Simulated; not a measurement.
# F_O in LaOF (P4/nmm), charge +1

One charge state (+1) of a antisite in LaOF (P4/nmm), run in a cell of 72 host atoms with 1 O taken out and 1 F put in.

Calculated with an electronic-structure code; plane-wave PAW DFT, PBEsol; relaxation and single points of a defect supercell at fixed charge in a uniform background.

## Step 1: Starting point

The cell holds 72 atoms: 24 La, 23 O and 25 F. Cell: a = 9.034 Å, b = 11.427 Å, c = 11.556 Å, α = 90.0°, β = 90.0°, γ = 108.4°. It derives from LaOF (space group P4/nmm). Nearest the centre at fractional (0.667, 0.667, 0.250): F45 at 0.00 Å, La39 at 2.37 Å, La42 at 2.37 Å, La41 at 2.37 Å, La38 at 2.37 Å, O46 at 2.86 Å, O12 at 2.86 Å, O48 at 2.86 Å. The cell carries charge +1.

The host's dielectric constants go in as inputs: (3.78, 3.78, 3.33) for the electrons alone, (17.99, 17.99, 12.96) with the ions, computed on the host (DFPT, PBEsol, on the r2SCAN cell), and a cell off the functional's own equilibrium shifts the ionic part.

The cell's shortest repeat is 9.0 Å.

## Step 2: Relaxation, PBEsol

Each atom starts 0.05 Å or so off its site in a random direction: a symmetric start keeps its symmetry, and would miss off-centre moves and Jahn–Teller distortions. Forces are taken at one point at (¼, ¼, ¼). The cell holds 1 electron fewer than the neutral one, with a uniform background that keeps it neutral on the whole.

The input, qp1.relax/input.yaml:

```yaml
crystal:
  lattice:
    - [8.08045284, 4.04022642, 0.0]
    - [-8.08045284, 8.08045284, 0.0]
    - [0.0, 0.0, 11.55571161]
  atoms:
    - { symbol: La, position: [0.16666667, 0.41666667, 0.35805185] }
    - { symbol: La, position: [0.5, 0.25, 0.35805185] }
    - { symbol: La, position: [0.83333333, 0.08333333, 0.35805185] }
    - { symbol: La, position: [0.16666667, 0.16666667, 0.14194815] }
    - { symbol: La, position: [0.5, 0.0, 0.14194815] }
    - { symbol: La, position: [0.83333333, 0.33333333, 0.14194815] }
    - { symbol: O, position: [0.0, 0.0, 0.25] }
    - { symbol: O, position: [0.33333333, 0.33333333, 0.25] }
    - { symbol: O, position: [0.66666667, 0.16666667, 0.25] }
    - { symbol: O, position: [0.0, 0.25, 0.25] }
    - { symbol: O, position: [0.33333333, 0.08333333, 0.25] }
    - { symbol: O, position: [0.66666667, 0.41666667, 0.25] }
    - { symbol: F, position: [0.0, 0.25, 0.0] }
    - { symbol: F, position: [0.33333333, 0.08333333, 0.0] }
    - { symbol: F, position: [0.66666667, 0.41666667, 0.0] }
    - { symbol: F, position: [0.0, 0.0, 0.0] }
    - { symbol: F, position: [0.33333333, 0.33333333, 0.0] }
    - { symbol: F, position: [0.66666667, 0.16666667, 0.0] }
    - { symbol: La, position: [0.16666667, 0.41666667, 0.85805185] }
    - { symbol: La, position: [0.5, 0.25, 0.85805185] }
    - { symbol: La, position: [0.83333333, 0.08333333, 0.85805185] }
    - { symbol: La, position: [0.16666667, 0.16666667, 0.64194815] }
    - { symbol: La, position: [0.5, 0.0, 0.64194815] }
    - { symbol: La, position: [0.83333333, 0.33333333, 0.64194815] }
    - { symbol: O, position: [0.0, 0.0, 0.75] }
    - { symbol: O, position: [0.33333333, 0.33333333, 0.75] }
    - { symbol: O, position: [0.66666667, 0.16666667, 0.75] }
    - { symbol: O, position: [0.0, 0.25, 0.75] }
    - { symbol: O, position: [0.33333333, 0.08333333, 0.75] }
    - { symbol: O, position: [0.66666667, 0.41666667, 0.75] }
    - { symbol: F, position: [0.0, 0.25, 0.5] }
    - { symbol: F, position: [0.33333333, 0.08333333, 0.5] }
    - { symbol: F, position: [0.66666667, 0.41666667, 0.5] }
    - { symbol: F, position: [0.0, 0.0, 0.5] }
    - { symbol: F, position: [0.33333333, 0.33333333, 0.5] }
    - { symbol: F, position: [0.66666667, 0.16666667, 0.5] }
    - { symbol: La, position: [0.16666667, 0.91666667, 0.35805185] }
    - { symbol: La, position: [0.5, 0.75, 0.35805185] }
    - { symbol: La, position: [0.83333333, 0.58333333, 0.35805185] }
    - { symbol: La, position: [0.16666667, 0.66666667, 0.14194815] }
    - { symbol: La, position: [0.5, 0.5, 0.14194815] }
    - { symbol: La, position: [0.83333333, 0.83333333, 0.14194815] }
    - { symbol: O, position: [0.0, 0.5, 0.25] }
    - { symbol: O, position: [0.33333333, 0.83333333, 0.25] }
    - { symbol: F, position: [0.66666667, 0.66666667, 0.25] }
    - { symbol: O, position: [0.0, 0.75, 0.25] }
    - { symbol: O, position: [0.33333333, 0.58333333, 0.25] }
    - { symbol: O, position: [0.66666667, 0.91666667, 0.25] }
    - { symbol: F, position: [0.0, 0.75, 0.0] }
    - { symbol: F, position: [0.33333333, 0.58333333, 0.0] }
    - { symbol: F, position: [0.66666667, 0.91666667, 0.0] }
    - { symbol: F, position: [0.0, 0.5, 0.0] }
    - { symbol: F, position: [0.33333333, 0.83333333, 0.0] }
    - { symbol: F, position: [0.66666667, 0.66666667, 0.0] }
    - { symbol: La, position: [0.16666667, 0.91666667, 0.85805185] }
    - { symbol: La, position: [0.5, 0.75, 0.85805185] }
    - { symbol: La, position: [0.83333333, 0.58333333, 0.85805185] }
    - { symbol: La, position: [0.16666667, 0.66666667, 0.64194815] }
    - { symbol: La, position: [0.5, 0.5, 0.64194815] }
    - { symbol: La, position: [0.83333333, 0.83333333, 0.64194815] }
    - { symbol: O, position: [0.0, 0.5, 0.75] }
    - { symbol: O, position: [0.33333333, 0.83333333, 0.75] }
    - { symbol: O, position: [0.66666667, 0.66666667, 0.75] }
    - { symbol: O, position: [0.0, 0.75, 0.75] }
    - { symbol: O, position: [0.33333333, 0.58333333, 0.75] }
    - { symbol: O, position: [0.66666667, 0.91666667, 0.75] }
    - { symbol: F, position: [0.0, 0.75, 0.5] }
    - { symbol: F, position: [0.33333333, 0.58333333, 0.5] }
    - { symbol: F, position: [0.66666667, 0.91666667, 0.5] }
    - { symbol: F, position: [0.0, 0.5, 0.5] }
    - { symbol: F, position: [0.33333333, 0.83333333, 0.5] }
    - { symbol: F, position: [0.66666667, 0.66666667, 0.5] }
  host:
    repeats: [1, 2, 2]
    atoms:
      - { symbol: La, position: [0.16666667, 0.83333333, 0.71610369] }
      - { symbol: La, position: [0.5, 0.5, 0.71610369] }
      # ... 16 more atoms of the perfect host
total_charge: 1
basis:
  ecutwfc: 420
  xc_grid: 2
hamiltonian:
  xc: pbesol
kpoints:
  mp_grid: { grid: [1, 1, 1], shift: [0.25, 0.25, 0.25] }
scf:
  occupations: { method: fixed }
  max_iter: 100
output:
  forces: true
  charged_corrections:
    epsilon: [3.78, 3.78, 3.33]
    static_epsilon: [17.99, 17.99, 12.96]
    defect_position: [0.666667, 0.666667, 0.25]
relax:
  f_tol: 0.02
  max_steps: 80
  random_displacement: { amplitude: 0.05, seed: 1413 }
checkpoint:
  write: "../qp1.relax.run"
  compress: false
  write_wavefunctions: true
  write_every: 100000
```

Started as:

```sh
dft run input.yaml --threads 4 --pin off --max-ram 7536MiB --backend cpu --events-out ev --progress --plain --runs-dir out
```

Numbers of over 12 decimals in the logs are rounded to 6 here.

Log:

```text
[... repeated set-up lines and file paths are left out, and long positions are rounded to six places ...]
Engine: dft, x86_64-unknown-linux-gnu
Pseudopotentials: kind: paw
Pseudopotential: La, paw, valence charge 11, recommended cutoff 420 eV (normal), La.paw
Pseudopotential: O, paw, valence charge 6, recommended cutoff 420 eV (normal), O.paw
Pseudopotential: F, paw, valence charge 7, recommended cutoff 420 eV (normal), F.paw
Functional definition: PBEsol
  exchange = pbesol_x
  correlation = pbesol_c
Crystal: 72 atoms, lattice volume = 1131.773 Å³
Basis set: ecut = 420 eV, 22109 PW (Γ), exchange–correlation on 128×160×160 points (8 copies of the dense FFT grid, shifted against one another)
Bands: 360, of which v1, the nominal top of the filled ones, is band 288 counted from 1 (287 counted from 0)
Symmetry: 1 space group operations
k-points: 1
Non-local potential: La, projectors of the file, l = 0: 3, l = 1: 2, l = 2: 2, l = 3: 3
Non-local potential: O, projectors of the file, l = 0: 2, l = 1: 2, l = 2: 1
Non-local potential: F, projectors of the file, l = 0: 2, l = 1: 2, l = 2: 1
PAW form: soft (Blöchl's): semilocal exchange-correlation on the pseudo side does not see the compensation charge
PAW frozen core: La, regenerated for the run's functional, and the local potential with it (the file was generated under x = pbe(κ = 0.804, μ = 0.219515), c = pbe(β = 0.066725))
PAW frozen core: O, regenerated for the run's functional, and the local potential with it (the file was generated under x = pbe(κ = 0.804, μ = 0.219515), c = pbe(β = 0.066725))
PAW frozen core: F, regenerated for the run's functional, and the local potential with it (the file was generated under x = pbe(κ = 0.804, μ = 0.219515), c = pbe(β = 0.066725))
PAW one-centre angular grid: La, 590 points (default); XC on 64 Gauss nodes
PAW one-centre angular grid: O, 110 points (default); XC on 64 Gauss nodes
PAW one-centre angular grid: F, 110 points (default); XC on 64 Gauss nodes
Initial density: superposition of atomic densities (neutral atoms scaled as one to the charged cell's electrons: chi_scale 0, normalization atom), corrected by the library's trained network
Initial wavefunctions: pseudopotential atomic-orbital guess
Functional: x = pbesol(κ = 0.804, μ = 0.123457), c = pbesol(β = 0.046)
SCF iter   1: F=—  HF=-180942.142336 eV  |F-HF|=—  |Δ(HF+E_count)|=         —  Δρ=1.17e-2  dr2=1.33e0  ethr=1.77e-3  ⟨swp⟩=5.0  Hψ=1260  notcnv=0  defer=69
preconditioner: auto → Resta (q_TF=auto, 2.438 Å⁻¹)  ε∞=4.7  [insulator: Δε(μ)=3.662 eV  Ē_g=13.198 eV  n_scr=286 (ndim 8)  ℏωp=25.4 eV  f_vac=0.074  ε∞_Penn≈4.7]
SCF iter   2: F=—  HF=-180941.880101 eV  |F-HF|=—  |Δ(HF+E_count)|=   2.62e-1  Δρ=3.91e-3  dr2=1.20e-1  ethr=2.30e-4  ⟨swp⟩=3.0  Hψ=629  notcnv=0  defer=69
SCF iter   3: F=—  HF=-180941.857421 eV  |F-HF|=—  |Δ(HF+E_count)|=   2.27e-2  Δρ=9.19e-4  dr2=1.11e-2  ethr=2.08e-5  ⟨swp⟩=3.0  Hψ=536  notcnv=0  defer=70
SCF iter   4: F=—  HF=-180941.858750 eV  |F-HF|=—  |Δ(HF+E_count)|=   1.33e-3  Δρ=5.05e-4  dr2=2.84e-3  ethr=1.92e-6  ⟨swp⟩=3.0  Hψ=585  notcnv=0  defer=70
SCF iter   5: F=—  HF=-180941.858321 eV  |F-HF|=—  |Δ(HF+E_count)|=   4.30e-4  Δρ=1.06e-4  dr2=2.45e-4  ethr=4.94e-7  ⟨swp⟩=2.0  Hψ=624  notcnv=0  defer=70
SCF iter   6: F=—  HF=-180941.858341 eV  |F-HF|=—  |Δ(HF+E_count)|=   2.01e-5  Δρ=8.47e-5  dr2=6.89e-5  ethr=4.26e-8  ⟨swp⟩=2.0  Hψ=559  notcnv=0  defer=70
SCF iter   7: F=-180941.858334 eV  HF=-180941.858334 eV  |F-HF|=8.83e-7  |Δ(HF+E_count)|=   7.27e-6  Δρ=2.65e-5  dr2=6.93e-6  ethr=1.74e-9  ⟨swp⟩=3.0  Hψ=1473  notcnv=0
SCF 1 converged in 7 iterations: F = -180941.858334 eV  dr2 = 6.93e-6
  greatest PAW one-centre occupation: 0.973 electrons in one spin orbital (limit 2), on the La atom at site 4 (counted from 0), in its partial waves of l = 0
relax step   1: F+E_penalty+E_count = -180941.85833448 eV  Δ(F+E_penalty+E_count) = +0.000e0 eV  max|allowed force component| = 3.019e0 eV/Å  Δτ_max = 0.0000 Å  (7 SCF iters, dr2 threshold 1.00e-5 eV, accepted)
[... the SCF cycles and remarks between the steps are left out from here to the last step ...]
relax step   2: F+E_penalty+E_count = -180943.23452610 eV  Δ(F+E_penalty+E_count) = -1.376e0 eV  max|allowed force component| = 1.089e0 eV/Å  Δτ_max = 0.1949 Å  (7 SCF iters, dr2 threshold 1.00e-4 eV, accepted)
relax step   3: F+E_penalty+E_count = -180943.62254163 eV  Δ(F+E_penalty+E_count) = -3.880e-1 eV  max|allowed force component| = 9.909e-2 eV/Å  Δτ_max = 0.0624 Å  (6 SCF iters, dr2 threshold 7.41e-5 eV, accepted)
relax step   4: F+E_penalty+E_count = -180943.63134968 eV  Δ(F+E_penalty+E_count) = -8.808e-3 eV  max|allowed force component| = 1.688e-2 eV/Å  Δτ_max = 0.0197 Å  (7 SCF iters, dr2 threshold 6.14e-7 eV, accepted)
iter 1 solved again at ethr=7.79e-12 eV; its pass at ethr=3.10e-3 eV (dr2=4.49e-8 eV) is discarded
SCF iter   1: F=—  HF=-180943.631912 eV  |F-HF|=—  |Δ(HF+E_count)|=         —  Δρ=2.24e-6  dr2=4.46e-8  ethr=7.79e-12  ⟨swp⟩=3.0  Hψ=1192  notcnv=0  defer=64
SCF iter   2: F=—  HF=-180943.631350 eV  |F-HF|=—  |Δ(HF+E_count)|=   5.63e-4  Δρ=1.30e-6  dr2=2.01e-8  ethr=7.74e-12  ⟨swp⟩=4.0  Hψ=1228  notcnv=0
SCF iter   3: F=-180943.631350 eV  HF=-180943.631350 eV  |F-HF|=1.14e-8  |Δ(HF+E_count)|=   1.62e-8  Δρ=7.27e-7  dr2=8.55e-9  ethr=3.50e-12  ⟨swp⟩=2.0  Hψ=934  notcnv=0
SCF 5 converged in 3 iterations: F = -180943.631350 eV  dr2 = 8.55e-9
relax step   5: F+E_penalty+E_count = -180943.63134969 eV  Δ(F+E_penalty+E_count) = -1.228e-8 eV  max|allowed force component| = 1.688e-2 eV/Å  Δτ_max = 0.0000 Å  (3 SCF iters, accepted)
NSCF: frozen V_eff on 1 k-points
the band table was solved once a step of the walk had ended and its energy, with any forces and stress, was formed, with the checks that follow a solve (1907 applications of the Hamiltonian). They found nothing against the state; [...]
SCF converged after 3 iterations
Free energy (F): -180943.631350 eV
Harris-Foulkes:  -180943.631350 eV  (|F-HF|=1.14e-8)
Internal energy: -180943.631350 eV  (E = F + TS)
E sigma→0 (E₀):  -180943.631350 eV
Fermi energy:    8.216872 eV
--- Per-component energies (eV) ---
  E_band       = -1034.647601
  E_kinetic    = 13814.099705
  E_local      = -29418.733275  (includes V_loc(G=0)·N_el)
  E_nonlocal   = 5302.424927
  E_hartree    = 10784.705592
  E_xc         = -6989.730748
  E_vxc        = -8255.567347  (∫ρ·V_xc dr)
  E_paw        = -136248.136054  (= ΣΔE_a)
  E_vpaw       = -4046.388714  (= ΣTr[D̂ρ^β])
  E_aug_tail   = 0.106821  (compensation charges beyond the density's cutoff)
  E_ewald      = -38194.309232
  E_core_change = 5.940915  (= ΣΔE_core)
  E_smearing   = -0.000000  (= −TS)
  E_closure    = 0.000000  (closes the sum)
  E_deformation_potential = 18.722786  (in the stress; not in F)
  Σ components = -180943.631350   (vs F -180943.631350, Δ=0.00e0)
--- Forces (eV/Å), atoms counted from 1 ---
  atom   1  La    -0.00478707    -0.00059374     0.00315356
  atom   2  La     0.00073746    -0.00020371     0.00491515
  [... 9 atoms left out ...]
  atom  12  O     -0.00327367     0.00760566    -0.00275985
  [... 25 atoms left out ...]
  atom  38  La    -0.00176995    -0.00400367    -0.00333543
  atom  39  La     0.00148662     0.00190620    -0.00583912
  [... 1 atom left out ...]
  atom  41  La    -0.00237730     0.00317616     0.00389951
  atom  42  La     0.00023751    -0.00365626     0.00344768
  [... 2 atoms left out ...]
  atom  45  F      0.00064960    -0.00022732     0.00781888
  atom  46  O      0.00687796     0.00883471    -0.00260275
  atom  47  O     -0.00198213    -0.00957156    -0.00297803
  atom  48  O      0.00346535    -0.00735220    -0.00216554
  [... 5 atoms left out ...]
  atom  54  F     -0.00049547    -0.00148736    -0.00934486
  [... 18 atoms left out ...]
  max |Σ_I F_I| component: 1.72e-5 eV/Å
--- Charged-cell corrections in eV (Makov–Payne, q = +1.000 e, ε = [17.990, 17.990, 12.960]) ---
  F (periodic)     = -180943.631350  (uncorrected; the corrections below are reported, never added to it)
  E_corr1          = +0.116269  (monopole, q²α_M/2ε̄L, of the cell on which ε is isotropic)
  F Makov-Payne    = -180943.515080  (F + E_corr1; no measured alignment; for a localised charge, not one spread in a band: unchecked)
  no potential alignment in this run, which stands beside a crystal: run the host's input off dft write-host-input, and read the two finished runs by dft place-levels (neither reads a slab, a wire or a sheet, whose cell leaves a vacuum)
--- Band table (eV) ---
  k-point 0: bands = ["-21.5015", "-21.4328", "-21.4275", "-21.4039", [... 352 left out ...] "13.7159", "13.7179", "13.7223", "13.7270"]
--- Relaxed structure (5 steps of the walk, 5 accepted, 0 SCFs on fresh bases) ---
  F+E_penalty+E_count = -180943.63134969 eV   max|allowed force component| = 1.688e-2 eV/Å
  atoms:
    - { symbol: La, position: [0.169194, 0.415641, 0.358420] }
    - { symbol: La, position: [0.500407, 0.249564, 0.358149] }
    [... 9 atoms left out ...]
    - { symbol: O, position: [0.667788, 0.421572, 0.249645] }
    [... 25 atoms left out ...]
    - { symbol: La, position: [0.490974, 0.754018, 0.362874] }
    - { symbol: La, position: [0.841748, 0.579131, 0.362920] }
    [... 1 atom left out ...]
    - { symbol: La, position: [0.492753, 0.492217, 0.136624] }
    - { symbol: La, position: [0.839985, 0.840887, 0.136607] }
    [... 2 atoms left out ...]
    - { symbol: F, position: [0.666344, 0.666572, 0.250079] }
    - { symbol: O, position: [-0.007925, 0.747993, 0.249477] }
    - { symbol: O, position: [0.340598, 0.585173, 0.249451] }
    - { symbol: O, position: [0.664903, 0.911587, 0.249597] }
    [... 5 atoms left out ...]
    - { symbol: F, position: [0.666399, 0.666549, 0.007015] }
    [... 18 atoms left out ...]
```

It took 84 s on 4 threads of Intel Xeon Platinum 8259CL at 2.50GHz (Skylake/Cascade Lake), shared host; peak memory 2.5 GiB; 5.2 min of CPU time.

The steps of the relaxation:

```
step  energy less that of the first step (eV)  largest force component (eV/Å)
   1                                   0.0000                          3.0190
   2                                  -1.3762                          1.0887
   3                                  -1.7642                          0.0991
   4                                  -1.7730                          0.0169
   5                                  -1.7730                          0.0169
```

The atoms that moved most (Å, from the sites as typed, ahead of the random displacement, the mean shift of all atoms taken out):

```
atom      dx      dy      dz  length
La38  -0.104  -0.002   0.059   0.119
La39   0.103   0.002   0.059   0.119
La42  -0.006   0.090  -0.059   0.108
La41   0.006  -0.090  -0.059   0.108
 F54   0.000   0.000   0.084   0.084
 F72   0.000   0.000  -0.083   0.083
 O46  -0.046  -0.046  -0.003   0.065
 O47   0.045   0.046  -0.003   0.065
```

The largest force component ends at 0.0169 eV/Å, within the tolerance of 0.02 eV/Å. The energy fell by 1.77 eV, counted from the randomly displaced start.

Neighbours of F45 at the end:

```
atom  distance (Å)
La42         2.484
La41         2.484
La38         2.492
La39         2.492
 O46         2.792
 O47         2.792
 F72         2.802
 O12         2.804
 O48         2.804
 F54         2.809
```

(Part 1 of 2 ends here.)

[Logs are printed without paths, hosts, clocks, repeated set-up lines and the standing remarks that a program may print on its own settings, such as how far it seeks lower states.]

[Hosts, paths, dates, database ids (printed as entryN), source tags and the programs' standing remarks are cut or masked in the printed files.]

[A defect's name tells the site on which it was built; relaxed atoms can leave that site.]

[For some hosts the program warned that the k-mesh of the response run may be too coarse for force constants and the static dielectric constant; such warnings are not shown here.]
